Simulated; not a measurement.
# From PBEsol to G0W0: Ta3SBr7 (layers cut from the bulk crystal), part 2 of 3

Wanted: the gap of Ta3SBr7 (layers cut from the bulk crystal) with a many-body correction, and the time that it takes.

PBEsol, then G0W0 on it, plane waves, PAW. Known limits of the many-body steps: finite bands, screening cutoff and k mesh; no spin-orbit coupling in G0W0; screening cutoff under 40 eV in some runs.

So far: The starting structure; Relaxing the structure.

**3. Bands along the symmetry lines**

Levels along a band path and on the mesh show where this functional puts the band edges.

This step: DFT, PBEsol, plane waves, PAW.

The cell differs from the one that the last finished run ended in (c 34.100 → 30.100 Å).

input.yaml reads:

```yaml
crystal:
  lattice:
    - [6.9677561323, 0.0006758079, 0.0]
    - [-3.4844726573, 6.0339105293, 0.0]
    - [0.0, 0.0, 30.1]
  atoms:
    - { symbol: S, position: [0.3556310482, 0.6443689518, 0.4427540215] }
    - { symbol: Br, position: [0.3621912545, 0.1476464251, 0.453756065] }
    - { symbol: Br, position: [0.8523535749, 0.6378087455, 0.453756065] }
    - { symbol: Br, position: [0.8523606638, 0.1476393362, 0.4537533043] }
    - { symbol: Ta, position: [0.2198581253, 0.7801418747, 0.5004988422] }
    - { symbol: Ta, position: [0.627176084, 0.7801413675, 0.500498784] }
    - { symbol: Ta, position: [0.2198586325, 0.372823916, 0.500498784] }
    - { symbol: Br, position: [0.02229874, 0.97770126, 0.5464805061] }
    - { symbol: Br, position: [0.0156077695, 0.4743577109, 0.557244371] }
    - { symbol: Br, position: [0.5256422891, 0.9843922305, 0.557244371] }
    - { symbol: Br, position: [0.5256387583, 0.4743612417, 0.5572459785] }
  periodic: [true, true, false]
kpoints:
  mp_grid: { grid: [3, 3, 1] }
  band_path:
    path:
      - [0, 0, 0]
      - [0.5, 0, 0]
      - [0.3333333333333, 0.3333333333333, 0]
      - [0, 0, 0]
    npoints: 10
hamiltonian:
  xc: pbesol
scf:
  occupations: { method: fermi_dirac, width: 0.02 }
  n_extra_bands: 7
output:
  eigenvalues: true
  forces: true
  stress: true
  write_density: true
  write_potential: true
  elf: true
  volumetric_format: npy
```

Command:

```bash
> dft run input.yaml --threads 8 --pin off --max-ram 17510MiB --backend cpu --events-out ev --progress --plain --runs-dir out
```

Numbers of over 12 decimals in the logs are rounded to 6 here.

Log:

```text
Warning: the atoms were moved onto the symmetric positions of the space group found under crystal.symmetry.tolerance 1.0e-5 (fractional; no operation is sought that the atoms, as they stand in a round, miss by more than twice it, and no atom is moved by as much as it), and the run uses the moved positions. Before a round's move an operation carried an atom to 1.33e-4 Å from where it should land, the largest such dist [...]
[...]
Crystal: 11 atoms, lattice volume = 1265.560 Å³
Basis set: ecut = 420 eV, 24779 PW (Γ), exchange–correlation on 96×96×432 points (8 copies of the dense FFT grid, shifted against one another)
Bands: 54, of which v1, the nominal top of the filled ones, is band 47 counted from 1 (46 counted from 0)
Symmetry: 6 space group operations
[...]
k-points: 3 of 9 (time reversal used)
[...]
SCF iter   1: F=—  HF=-49470.157787 eV  |F-HF|=—  |Δ(HF+E_count)|=         —  Δρ=2.87e-3  dr2=1.57e-1  ethr=1.77e-3  ⟨swp⟩=12.3  Hψ=1004  notcnv=0  defer=1
[...]
SCF iter   9: F=-49470.138892 eV  HF=-49470.138892 eV  |F-HF|=2.65e-8  |Δ(HF+E_count)|=   1.24e-7  Δρ=7.03e-7  dr2=7.71e-9  ethr=1.06e-10  ⟨swp⟩=28.0  Hψ=1930  notcnv=0
SCF 1 converged in 9 iterations: F = -49470.138892 eV  dr2 = 7.71e-9
[...]
NSCF: frozen V_eff on 31 k-points
SCF converged after 9 iterations
Free energy (F): -49470.138892 eV
[...]
Internal energy: -49470.138892 eV  (E = F + TS)
E sigma→0 (E₀):  -49470.138892 eV
Fermi energy:    -4.628994 eV
[...]
--- Forces (eV/Å), atoms counted from 1 ---
  atom   1  S      0.00000000    -0.00000000    -0.04401684
  atom   2  Br    -0.00442482    -0.00255525    -0.03863229
  atom   3  Br    -0.00000050     0.00510963    -0.03863229
  atom   4  Br     0.00442532    -0.00255438    -0.03863229
  atom   5  Ta     0.00187651    -0.00108316    -0.00159621
  atom   6  Ta    -0.00187630    -0.00108353    -0.00159621
  atom   7  Ta    -0.00000021     0.00216668    -0.00159621
  atom   8  Br    -0.00000000     0.00000000     0.03634304
  atom   9  Br     0.00665318     0.00384208     0.04278477
  atom  10  Br     0.00000075    -0.00768287     0.04278477
  atom  11  Br    -0.00665393     0.00384078     0.04278477
  max |Σ_I F_I| component: 4.99e-6 eV/Å
--- 2D stress c σ (N/m, compression-positive) ---
        0.873803      -0.000000       0.000000
       -0.000000       0.873803       0.000000
        0.000000       0.000000       0.000000
  P = ½ c Tr σ = 0.8738 N/m
--- Band table (eV) ---
  k-point 0: bands = [... 43 lower, -6.5180, -5.7728, -5.2513, -5.2513, -4.0889, -3.1025, -3.1025, -2.2509 (-2.2509°), ... 3 higher]
  k-point 1: bands = [... 43 lower, -6.6897, -5.7586, -5.2116, -5.1213, -4.1506, -3.0516, -3.0453, -2.4766, ... 3 higher]
  k-point 2: bands = [... 43 lower, -7.0962, -5.6109, -5.2391, -5.0970, -4.1150, -3.2576, -2.8232, -2.4712, ... 3 higher]
  ° read free of the cell's end (the report's vacuum.weakly_bound_levels)
```

Run time: 16 s. Hardware: 8 threads of Arm Neoverse V2, shared host; peak memory 3.9 GiB; 2 min of CPU time.

Numbers from this step:

| Quantity | Value |
| --- | --- |
| filled bands | 47 |
| gap | 0.8747 eV |
| valence top at | M |
| conduction bottom at | M |
| least direct gap | 0.8747 eV |
| cell height | 30.1 Å |
| thickness between outer atoms | 3.446 Å |
| ionisation potential (top face) | 4.623 eV |
| electron affinity (top face) | 3.748 eV |

Over mesh and path the gap is 0.875 eV, direct, at k = (0.500, 0.000, 0.000). On the 3×3×1 mesh alone the same run gives 0.946 eV, so that mesh misses an edge of PBEsol: 0.946 − 0.875 = +0.071 eV. The program's warnings for this run: structure snapped to symmetry.

Electronic bands along the path, in eV, zero at the top of the highest nominally filled band:

```csv
point,band 44,band 45,band 46,band 47,band 48,band 49,band 50,band 51
Γ,-1.44,-0.69,-0.17,-0.17,0.99,1.98,1.98,2.83
halfway,-1.55,-0.69,-0.13,-0.08,0.97,2.00,2.02,2.72
M,-1.66,-0.67,-0.14,0.00,0.87,2.06,2.07,2.50
halfway,-1.84,-0.59,-0.15,-0.01,0.92,1.90,2.21,2.56
K,-2.01,-0.53,-0.16,-0.02,0.97,1.82,2.26,2.61
halfway,-1.66,-0.66,-0.14,-0.05,0.97,1.93,2.10,2.71
Γ,-1.44,-0.69,-0.17,-0.17,0.99,1.98,1.98,2.83
```

Valence density in the ca plane at fractional y = 0.638, with atoms of S and Br within 0.2 Å of it. It is the smooth field of the valence electrons, not physical close to the nuclei.

Ten even steps from '0' (0.0 e/Å³) to '9' (1.2 e/Å³), each cell a mean:
```
00000000000000000000258874210111100000000000
00000000000000000001497796200000000000000000
00000000000000000001594387200000000000000000
00000000000000000001497696200000000000000000
00000000000000000000258874210111100000000000
00000000000000000000123432211222210000000000
00000000000000000000001122333345421000000000
00000000000000000000001124884455421000000000
00000000000000000000012225995334310000000000
00000000000000000001245444663222110000000000
00000000000000000002688853332111000000000000
00000000000000000014874874322100000000000000
00000000000000000014864874322100000000000000
00000000000000000002689853332111000000000000
00000000000000000001245544663222110000000000
00000000000000000000112235995333310000000000
00000000000000000000001124774455421000000000
00000000000000000000001122333345421000000000
00000000000000000000013332111223210000000000
```
Columns run along c (16.0 Å, from fractional 0.18 to 0.71 of the cell), rows up along a (7.0 Å). Atoms in or near the plane, at fractional coordinates: S at (0.44, 0.36), Br at (0.45, 0.85).

Electrostatic potential energy in the ca plane at fractional y = 0.638, with atoms of S and Br within 0.2 Å of it. With pseudopotentials it is smooth inside the atoms' cores, unlike the true potential.

Ten even steps from '0' (-33 eV) to '9' (0 eV), each cell a mean:
```
99999999999999999972125788888899999999999999
99999999999999999830001789999999999999999999
99999999999999999820000689999999999999999999
99999999999999999830001789999999999999999999
99999999999999999972015788898899999999999999
99999999999999999987777777888889999999999999
99999999999999999999887545676678999999999999
99999999999999999999986312566678999999999999
99999999999999999998886312577789999999999999
99999999999999999875676534678889999999999999
99999999999999999720047767889999999999999999
99999999999999998400016888899999999999999999
99999999999999998400016888899999999999999999
99999999999999999610037767889999999999999999
99999999999999999875576534678899999999999999
99999999999999999998886312577789999999999999
99999999999999999999986312566678999999999999
99999999999999999999887545676678999999999999
99999999999999999998777777887789999999999999
```
Columns run along c (16.0 Å, from fractional 0.21 to 0.74 of the cell; values clipped at the 3rd and 97th percentile), rows up along a (7.0 Å). Atoms in or near the plane, at fractional coordinates: S at (0.44, 0.36), Br at (0.45, 0.85).

**4. One-shot GW**

G0W0 replaces the xc potential by a self-energy built once from the orbitals of the start. Levels are corrected in the window of bands that the input names, at points of the mesh.

This step: G0W0 on PBEsol, plane waves, PAW.

input.yaml, the sections that differ from step 3:

```yaml
kpoints:
  mp_grid: { grid: [3, 3, 1] }
scf:
  occupations: { method: fixed }
  convergence: { dr2_threshold: 1.0e-10 }
gw:
  n_empty_bands: 1016
  ecut_chi: 50.0
  qp_bands: [v3, c3]
  qp_kpoints: band_edges
  screening: { model: contour_deformation }
# crystal, hamiltonian: as in step 3
# output: removed
```

Log:

```text
[...]
Crystal: 11 atoms, lattice volume = 1265.560 Å³
Basis set: ecut = 420 eV, 24779 PW (Γ)
Bands: 58, of which v1, the nominal top of the filled ones, is band 47 counted from 1 (46 counted from 0)
Symmetry: 6 space group operations
[...]
k-points: 3 of 9 (time reversal used)
[...]
SCF iter   1: F=—  HF=-49470.156499 eV  |F-HF|=—  |Δ(HF+E_count)|=         —  Δρ=2.86e-3  dr2=1.55e-1  ethr=1.77e-3  ⟨swp⟩=8.0  Hψ=888  notcnv=0  defer=25
[...]
SCF iter  11: F=-49470.139135 eV  HF=-49470.139135 eV  |F-HF|=2.91e-11  |Δ(HF+E_count)|=  3.57e-10  Δρ=5.83e-8  dr2=9.17e-11  ethr=1.00e-12  ⟨swp⟩=22.7  Hψ=1120  notcnv=0
SCF 1 converged in 11 iterations: F = -49470.139135 eV  dr2 = 9.17e-11
[...]
G₀W₀ screening: q 1/3
[... further progress lines ...]
[...]
SCF converged after 11 iterations
Free energy (F): -49470.139135 eV
[...]
Internal energy: -49470.139135 eV  (E = F + TS)
E sigma→0 (E₀):  -49470.139135 eV
Fermi energy:    -5.097025 eV
[...]
--- Band table (eV) ---
  k-point 0: bands = [... 43 lower, -6.5180, -5.7728, -5.2513, -5.2513, -4.0889, -3.1025, -3.1025, -2.2509 (-2.2509°), ... 7 higher]
  k-point 1: bands = [... 43 lower, -6.6897, -5.7586, -5.2115, -5.1213, -4.1506, -3.0516, -3.0453, -2.4766, ... 7 higher]
  k-point 2: bands = [... 43 lower, -7.0961, -5.6109, -5.2391, -5.0970, -4.1150, -3.2576, -2.8231, -2.4712, ... 7 higher]
  ° read free of the cell's end (the report's vacuum.weakly_bound_levels)
--- G₀W₀: contour deformation, 7 samples at zero and on the imaginary axis and 1 off it, 9 q-points, 1016 empty bands' worth ---
  eigenvalues of the whole cell's RPA ε∞ on this k-mesh (on a slab, of 1 + 4πα/V) = 1.1581, 2.3927, 2.3927; static W/v taken at q = 0 is 0.596274
  gw.qp_kpoints: band_edges: 3 of 3 stored k-points solved, in 1 pass; an edge of the gap read off the rows below is read off those points alone
  `?` marks the rows in doubt; gw_qp.tsv's column doubts and the gw_qp event give each row's grounds
    ik  band        ε_KS         Σx   Σc(E_QP)       V_xc       Z   E_QP_lin       E_QP  E_QP is
     0    45     -5.7728   -18.0585     1.2122   -16.5902  0.7121    -6.0366    -6.0290  root
     0    46     -5.2513   -17.8524     0.9046   -16.7256  0.7109    -5.4775    -5.4734  root
     0    47     -5.2513   -17.8524     0.9046   -16.7256  0.7109    -5.4775    -5.4734  root
     0    48     -4.0889   -12.1365    -3.5528   -16.7592  0.7124    -3.1472    -3.0189  root ?
     0    49     -3.1025   -13.0761    -4.3301   -18.2808  0.7067    -2.0961    -2.2280  root ?
     0    50     -3.1025   -13.0761    -4.3301   -18.2808  0.7067    -2.0961    -2.2280  root ?
     1    45     -5.7586   -18.3009     1.2776   -16.7792  0.7084    -6.0096    -6.0027  root
     1    46     -5.2115   -18.3683     0.9611   -17.2213  0.7087    -5.3999    -5.3973  root
     1    47     -5.1213   -18.0711     0.8662   -17.0051  0.7170    -5.3237    -5.3211  root
     1    48     -4.1506   -12.4637    -3.6053   -16.8795  0.7169    -3.2174    -3.3401  root ?
     1    49     -3.0516   -12.4301    -4.4710   -17.7570  0.7084    -2.0733    -2.1958  root ?
     1    50     -3.0453   -13.0580    -4.1457   -18.4405  0.6896    -2.0611    -1.8085  root ?
     2    45     -5.6109   -18.7283     1.3987   -17.0647  0.7173    -5.8816    -5.8758  root
     2    46     -5.2391   -18.1933     0.9153   -17.1021  0.7070    -5.4174    -5.4149  root
     2    47     -5.0970   -18.5108     0.9127   -17.4299  0.7149    -5.2669    -5.2652  root
     2    48     -4.1150   -12.6465    -3.3290   -17.0239  0.7146    -3.1918    -3.0666  root ?
     2    49     -3.2576   -12.5042    -4.5432   -17.9407  0.6720    -2.3054    -2.3644  root ?
     2    50     -2.8231   -12.5891    -4.2934   -18.0502  0.9016    -1.5609    -1.6554  root
```

The job ended after 8.7 min (8 threads; peak memory 9 GiB).

This step gave:

* bands summed: 1063
* plane waves in the screening matrix: 989
* q-points in the mesh: 9
* G0W0 gap over the corrected points: 1.925 eV
* k of the valence top: 0.3333, 0.3333, 0
* k of the conduction bottom: 0, 0.3333, 0
* starting gap on the mesh: 0.9465 eV
* Z at the valence top: 0.7149
* Z at the conduction bottom: 0.7169
* least direct G0W0 gap over the corrected points: 1.981 eV

Over all 3 irreducible mesh points the G0W0 gap is 1.925 eV, from k = (0.333, 0.333, 0.000) to k = (0.000, 0.333, 0.000). The PBEsol gap of this run on the mesh is 0.946 eV. The two states that bound the G0W0 gap lie that far apart at the start, so the correction of the gap is 1.925 − 0.946 = +0.979 eV. The program's warnings for this run: structure snapped to symmetry. The program marks 8 of the 18 corrected levels as in doubt (energies apart, Σc rises), among them the conduction bottom.

Labels follow the order of the start: v1 is the top filled band, c1 the lowest empty one; levels that stay degenerate share a row, the window can cut a multiplet, doubted levels are not marked in this list, bands outside the window were not corrected, and the list may be a part of the corrected levels. Levels before and after the correction, in eV, zero at the valence-band top of each column:

```csv
,conduction bottom,valence top
Kohn-Sham,0.95,0.00
G0W0,1.93,0.00
```

```csv
,level,occupation,energy (eV)
Kohn-Sham,(0 0.333 0) v3,2,-0.662
Kohn-Sham,(0 0.333 0) v2,2,-0.115
Kohn-Sham,(0 0.333 0) v1,2,-0.024
Kohn-Sham,(0 0.333 0) c1,0,0.946
Kohn-Sham,(0 0.333 0) c2,0,2.045
Kohn-Sham,(0 0.333 0) c3,0,2.052
Kohn-Sham,(0.333 0.333 0) v3,2,-0.514
Kohn-Sham,(0.333 0.333 0) v2,2,-0.142
Kohn-Sham,(0.333 0.333 0) v1,2,0.000
Kohn-Sham,(0.333 0.333 0) c1,0,0.982
Kohn-Sham,(0.333 0.333 0) c2,0,1.839
Kohn-Sham,(0.333 0.333 0) c3,0,2.274
G0W0,(0 0.333 0) v3,2,-0.738
G0W0,(0 0.333 0) v2,2,-0.132
G0W0,(0 0.333 0) v1,2,-0.056
G0W0,(0 0.333 0) c1,0,1.925
G0W0,(0 0.333 0) c2,0,3.069
G0W0,(0 0.333 0) c3,0,3.457
G0W0,(0.333 0.333 0) v3,2,-0.611
G0W0,(0.333 0.333 0) v2,2,-0.150
G0W0,(0.333 0.333 0) v1,2,0.000
G0W0,(0.333 0.333 0) c1,0,2.199
G0W0,(0.333 0.333 0) c2,0,2.901
G0W0,(0.333 0.333 0) c3,0,3.610
```

The parts of the quasiparticle energy for the two states that bound the G0W0 gap, in eV on the run's own scale (QP = start + Σx + Σc − Vxc, with Σc at the quasiparticle energy):

```csv
edge,k,band,start,Σx,Σc,Vxc,Z,QP
valence top,"(0.333, 0.333, 0.000)",47,−5.097,−18.511,0.913,−17.430,0.715,−5.265
conduction bottom,"(0.000, 0.333, 0.000)",48,−4.151,−12.464,−3.605,−16.880,0.717,−3.340
```

(Part 2 of 3 ends here.)

[Paths, hosts, dates, memory and timing lines, banners, echoed tables and standing remarks are left out of the program output.]

[Logs are printed without paths, hosts, clocks, repeated set-up lines and the standing remarks that a program may print on its own settings, such as how far it seeks lower states.]

[Runs of the session that timed out or met a known fault of the program may be left out.]

[Cells called generated may have been cut or substituted from an entry of the Crystallography Open Database or the Materials Project.]

[Hosts, paths, dates, database ids (printed as entryN), source tags and the programs' standing remarks are cut or masked in the printed files.]
